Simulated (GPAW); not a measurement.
# Cost against accuracy in the optics of Cr2AsSe

Settings are changed, step by step, from a base run on Cr2AsSe.

Program: GPAW 26.7.0. Level of theory: DFT, revPBE, plane-wave PAW (GPAW data sets), scalar-relativistic, RPA, optical limit. Results are calculated unless marked as measured.

This is a report of a sequence of runs, with most program output left out.

## Step 1: Starting point

Symmetry: P-6m2, No. 187, hexagonal system. The conventional cell has a = 3.766 Å, b = 3.766 Å, c = 6.234 Å, α = 90.00°, β = 90.00°, γ = 120.00°. Nearest to Se lie 6 Cr at 2.70 Å. Nearest to As lie 6 Cr at 2.65 Å. Cr has 3 As at 2.65 Å and 3 Se at 2.70 Å nearest. Farther neighbours and most contacts between anions are not listed.

As a file:

```
Se As Cr
1.0
     3.76616    0.00000    0.00000
    -1.88308    3.26159    0.00000
     0.00000    0.00000    6.23445
Se As Cr
1 1 2
Direct
  0.33333 0.66667 0.00000
  0.66667 0.33333 0.50000
  0.00000 0.00000 0.25800
  0.00000 0.00000 0.74200
```

## Step 2: Ground state

First the ground state: is it a metal or has it a gap?

This step: DFT, revPBE, plane-wave PAW (GPAW data sets), scalar-relativistic, ground state (GPAW 26.7.0).

gs.py

```python
from ase import Atoms
from ase.dft.bandgap import bandgap
from gpaw import GPAW, PW, FermiDirac

atoms = Atoms(['Se', 'As', 'Cr', 'Cr'],
              cell=[[3.766158715388, 0.000000000000, 0.000000000000],
                    [-1.883079357694, 3.261589122210, 0.000000000000],
                    [0.000000000000, 0.000000000000, 6.234445000000]],
              scaled_positions=[[0.333333333333, 0.666666666667, 0.000000000000],
                                [0.666666666667, 0.333333333333, 0.500000000000],
                                [0.000000000000, 0.000000000000, 0.257997000000],
                                [0.000000000000, 0.000000000000, 0.742003000000]],
              pbc=[True, True, True])
atoms.set_initial_magnetic_moments([0.0, 0.0, 3.0, 3.0])
atoms.calc = GPAW(mode=PW(450), xc='revPBE', kpts={'size': (7, 7, 4), 'gamma': True},
                  occupations=FermiDirac(0.05), maxiter=150, txt='gs.txt')
print('energy (eV)', atoms.get_potential_energy())
print('Fermi level (eV)', atoms.calc.get_fermi_level())
print('valence electrons', atoms.calc.get_number_of_electrons())
print('gap (eV)', bandgap(atoms.calc, output=None)[0])
print('direct gap (eV)', bandgap(atoms.calc, direct=True, output=None)[0])
print('moments', atoms.get_magnetic_moments().round(3).tolist())
atoms.calc.write('gs.gpw')
```

Run with:

```bash
> OMP_NUM_THREADS=1 python gs.py
```

It took 23 s on 1 thread of Intel Xeon Platinum 8375C at 2.90GHz (Ice Lake), shared host; peak memory 0.2 GiB.

Numbers from this step:

```
energy       : -26.71 eV
Fermi energy : 7.335 eV
electrons    : 23
site moments : -0.087, -0.192, 3.225, 3.225 μB
```

There are states at the Fermi level within the smearing, so the occupations stay smeared and the carriers get a Drude term.

## Step 3: Bands for the response

At the fixed density, many empty bands are solved on the mesh of the response, since the spectrum sums over them.

This step: DFT, revPBE, plane-wave PAW (GPAW data sets), scalar-relativistic, bands at fixed density (GPAW 26.7.0).

nscf.py

```python
from ase.dft.bandgap import bandgap
from gpaw import GPAW, FermiDirac

calc = GPAW('gs.gpw').fixed_density(kpts={'size': (10, 10, 6), 'gamma': True}, nbands=55, convergence={'bands': 49},
                                    occupations=FermiDirac(0.05), txt='nscf.txt')
print('gap (eV)', bandgap(calc, output=None)[0])
print('direct gap (eV)', bandgap(calc, direct=True, output=None)[0])
print('top band over the Fermi level (eV)', min(calc.get_eigenvalues(kpt=k)[48] for k in range(len(calc.get_ibz_k_points()))) - calc.get_fermi_level())
calc.write('full.gpw', mode='all')
```

Run with:

```bash
> OMP_NUM_THREADS=1 python nscf.py
```

Run time: 4.8 min. Hardware: 1 thread; peak memory 0.37 GiB.

## Step 4: Dielectric function, RPA

Transitions between filled and empty bands, summed over the zone, give the optical response, so mesh, band count and broadening shape it.

The induced potential is part of this response.

This step: DFT, revPBE, plane-wave PAW (GPAW data sets), scalar-relativistic, RPA, optical limit (GPAW 26.7.0).

df.py

```python
from gpaw.response.df import DielectricFunction

df = DielectricFunction('full.gpw', frequencies={'type': 'nonlinear', 'domega0': 0.03, 'omega2': 8},
                        ecut=50,
                        eta=0.1,
                        nbands=49,
                        rate=0.1,
                        txt='df.txt')
for direction in ['x', 'z']:
    df.get_dielectric_function(xc='RPA', direction=direction, filename=f'df_{direction}.csv')
```

Run with:

```bash
> OMP_NUM_THREADS=1 python df.py
```

Run time: 31 s. Hardware: 1 thread; peak memory 0.38 GiB.

Sum at mesh points, not converged in k. Im ε against photon energy; read off at these points:

| photon energy (eV) | E ∥ x | E ∥ z |
| --- | --- | --- |
| 0.50 | 39.7 | 80.5 |
| 1.00 | 20.3 | 21.3 |
| 1.50 | 13.7 | 9.62 |
| 2.00 | 11.8 | 8.04 |
| 2.50 | 11.0 | 7.72 |
| 3.00 | 7.72 | 7.60 |
| 3.50 | 9.06 | 11.0 |
| 3.81 | 9.88 | 10.4 |
| 4.00 | 8.96 | 9.32 |
| 4.50 | 9.13 | 8.96 |
| 5.00 | 7.29 | 7.31 |
| 5.50 | 6.23 | 5.88 |
| 6.00 | 4.53 | 5.22 |
| 6.50 | 4.58 | 4.26 |
| 7.00 | 4.03 | 4.05 |
| 7.50 | 4.45 | 4.38 |
| 8.00 | 4.11 | 4.13 |
| 8.50 | 3.42 | 3.36 |
| 9.00 | 3.21 | 2.59 |
| 9.50 | 2.93 | 2.31 |
| 10.00 | 2.88 | 2.35 |
| 10.50 | 2.51 | 2.28 |
| 11.00 | 2.52 | 2.37 |
| 11.50 | 2.52 | 2.65 |
| 12.00 | 2.96 | 2.53 |
| 12.50 | 3.43 | 2.95 |
| 12.75 | 3.84 | 3.32 |
| 13.00 | 3.37 | 3.04 |
| 13.50 | 2.88 | 2.62 |
| 14.00 | 3.03 | 2.97 |
| 14.50 | 3.82 | 3.36 |
| 14.68 | 3.98 | 3.47 |
| 15.00 | 3.13 | 3.28 |
| 15.50 | 3.42 | 2.95 |
| 16.00 | 3.48 | 2.92 |
| 16.50 | 2.63 | 2.77 |
| 17.00 | 1.52 | 2.03 |
| 17.50 | 1.44 | 1.68 |
| 18.00 | 1.09 | 1.27 |
| 18.50 | 0.828 | 1.16 |
| 19.00 | 0.620 | 0.663 |
| 19.50 | 0.528 | 0.546 |
| 20.00 | 0.419 | 0.457 |
| 20.50 | 0.411 | 0.432 |
| 21.00 | 0.467 | 0.429 |
| 21.50 | 0.413 | 0.376 |

The Im ε (E ∥ x) has a distinct peak at 3.81 eV. 

## Step 5: Carrier damping, 0.4 eV

The Drude term's damping is changed.

Edit df.py of step 4 so:

```diff
@@ -6,5 +6,5 @@
                         nbands=49,
-                        rate=0.1,
+                        rate=0.4,
                         txt='df.txt')
-for direction in ['x', 'z']:
+for direction in ['x']:
     df.get_dielectric_function(xc='RPA', direction=direction, filename=f'df_{direction}.csv')
```

Run with:

```bash
> OMP_NUM_THREADS=1 python df.py
```

Elapsed: 32 s, on 1 thread; peak memory 0.38 GiB.

The runs together. Table of Im ε by photon energy; read off at these points:

| photon energy (eV) | base run | carrier damping, 0.4 eV |
| --- | --- | --- |
| 0.50 | 39.7 | - |
| 1.00 | 20.3 | - |
| 1.50 | 13.7 | 14.4 |
| 2.00 | 11.8 | 12.1 |
| 2.50 | 11.0 | 11.2 |
| 3.00 | 7.72 | 7.82 |
| 3.50 | 9.06 | 9.12 |
| 3.81 | 9.88 | 9.93 |
| 4.00 | 8.96 | 9.00 |
| 4.50 | 9.13 | 9.16 |
| 5.00 | 7.29 | 7.31 |
| 5.50 | 6.23 | 6.24 |
| 6.00 | 4.53 | 4.54 |
| 6.50 | 4.58 | 4.59 |
| 7.00 | 4.03 | 4.03 |
| 7.50 | 4.45 | 4.46 |
| 8.00 | 4.11 | 4.11 |
| 8.50 | 3.42 | 3.43 |
| 9.00 | 3.21 | 3.21 |
| 9.50 | 2.93 | 2.93 |
| 10.00 | 2.88 | 2.88 |
| 10.50 | 2.51 | 2.52 |
| 11.00 | 2.52 | 2.52 |
| 11.50 | 2.52 | 2.52 |
| 12.00 | 2.96 | 2.96 |
| 12.50 | 3.43 | 3.43 |
| 12.75 | 3.84 | 3.84 |
| 13.00 | 3.37 | 3.37 |
| 13.50 | 2.88 | 2.88 |
| 14.00 | 3.03 | 3.03 |
| 14.50 | 3.82 | 3.82 |
| 14.68 | 3.98 | 3.98 |
| 15.00 | 3.13 | 3.13 |
| 15.50 | 3.42 | 3.42 |
| 16.00 | 3.48 | 3.48 |
| 16.50 | 2.63 | 2.63 |
| 17.00 | 1.52 | 1.52 |
| 17.50 | 1.44 | 1.44 |
| 18.00 | 1.09 | 1.09 |
| 18.50 | 0.828 | 0.829 |
| 19.00 | 0.620 | 0.620 |
| 19.50 | 0.528 | 0.528 |
| 20.00 | 0.419 | 0.419 |
| 20.50 | 0.411 | 0.411 |
| 21.00 | 0.467 | 0.467 |
| 21.50 | 0.413 | 0.413 |

The Im ε (base run) has a distinct peak at 3.81 eV. 

## Step 6: Coarser mesh, 6×6×4

The spectrum is a sum over the zone, so the mesh is the first thing to converge.

This step: DFT, revPBE, plane-wave PAW (GPAW data sets), scalar-relativistic, bands at fixed density (GPAW 26.7.0).

Edit nscf.py of step 3 so:

```diff
@@ -3,3 +3,3 @@
 
-calc = GPAW('gs.gpw').fixed_density(kpts={'size': (10, 10, 6), 'gamma': True}, nbands=55, convergence={'bands': 49},
+calc = GPAW('gs.gpw').fixed_density(kpts={'size': (6, 6, 4), 'gamma': True}, nbands=55, convergence={'bands': 49},
                                     occupations=FermiDirac(0.05), txt='nscf.txt')
```

Run with:

```bash
> OMP_NUM_THREADS=1 python nscf.py
```

It took 2.4 min on 1 thread; peak memory 0.25 GiB.

## Step 7: Dielectric function on the coarser mesh, 6×6×4

A change of the response mesh tests the sum over the zone.

This step: DFT, revPBE, plane-wave PAW (GPAW data sets), scalar-relativistic, RPA, optical limit (GPAW 26.7.0).

Edit df.py of step 5 so:

```diff
@@ -6,3 +6,3 @@
                         nbands=49,
-                        rate=0.4,
+                        rate=0.1,
                         txt='df.txt')
```

Run with:

```bash
> OMP_NUM_THREADS=1 python df.py
```

Run time: 20 s. Hardware: 1 thread; peak memory 0.36 GiB.

The sum runs over mesh points 0.32 Å⁻¹ apart with no interpolation, so peaks are partly noise of the mesh, and the Drude plasma energy, a sum over the Fermi surface, isn't converged.

The runs together. Im ε against photon energy; read off at these points:

| photon energy (eV) | base run | dielectric function on the coarser mesh, 6×6×4 |
| --- | --- | --- |
| 0.50 | 39.7 | 44.1 |
| 1.00 | 20.3 | 15.4 |
| 1.50 | 13.7 | 14.6 |
| 2.00 | 11.8 | 16.3 |
| 2.50 | 11.0 | 11.0 |
| 3.00 | 7.72 | 8.54 |
| 3.50 | 9.06 | 9.64 |
| 3.81 | 9.88 | 9.73 |
| 4.00 | 8.96 | 9.05 |
| 4.50 | 9.13 | 9.41 |
| 5.00 | 7.29 | 7.71 |
| 5.50 | 6.23 | 5.18 |
| 6.00 | 4.53 | 5.17 |
| 6.50 | 4.58 | 3.60 |
| 7.00 | 4.03 | 4.54 |
| 7.50 | 4.45 | 5.27 |
| 8.00 | 4.11 | 4.11 |
| 8.50 | 3.42 | 2.71 |
| 9.00 | 3.21 | 2.62 |
| 9.50 | 2.93 | 2.95 |
| 10.00 | 2.88 | 2.93 |
| 10.50 | 2.51 | 2.99 |
| 11.00 | 2.52 | 2.90 |
| 11.50 | 2.52 | 2.70 |
| 12.00 | 2.96 | 2.87 |
| 12.50 | 3.43 | 3.27 |
| 12.75 | 3.84 | 3.49 |
| 13.00 | 3.37 | 3.46 |
| 13.50 | 2.88 | 2.59 |
| 14.00 | 3.03 | 3.16 |
| 14.50 | 3.82 | 3.43 |
| 14.68 | 3.98 | 3.32 |
| 15.00 | 3.13 | 3.19 |
| 15.50 | 3.42 | 3.90 |
| 16.00 | 3.48 | 3.21 |
| 16.50 | 2.63 | 2.75 |
| 17.00 | 1.52 | 1.60 |
| 17.50 | 1.44 | 1.38 |
| 18.00 | 1.09 | 1.16 |
| 18.50 | 0.828 | 0.700 |
| 19.00 | 0.620 | 0.490 |
| 19.50 | 0.528 | 0.513 |
| 20.00 | 0.419 | 0.377 |
| 20.50 | 0.411 | 0.413 |
| 21.00 | 0.467 | 0.516 |
| 21.50 | 0.413 | - |

## Step 8: Results

In words: The carriers' damping of 0.1 eV is typed, not computed; it shapes the response at the lowest energies. The magnetic state comes from one start and need not be the lowest. The curves end at 22 eV, about where the summed bands run out. In this version of GPAW the matrix elements of the optical limit are incomplete, which can lower ε − 1 by up to a tenth where first-row anions or d states rule, and shift it by more in d metals. GPAW's carrier term has the form −ωp²/(ω + i·rate)², which damps like twice the rate and fails at low energy, so the curves leave the lowest energies out. In the base run the sum runs over mesh points 0.19 Å⁻¹ apart with no interpolation, so peaks are partly noise of the mesh, and the Drude plasma energy, a sum over the Fermi surface, isn't converged.

[Machine, clock and banner lines and Python warnings are left out of the logs.]

[Logs are printed without paths, hosts, clocks, repeated set-up lines and the standing remarks that a program may print on its own settings, such as how far it seeks lower states.]

[Hosts, paths, dates, database ids (printed as entryN), source tags and the programs' standing remarks are cut or masked in the printed files.]
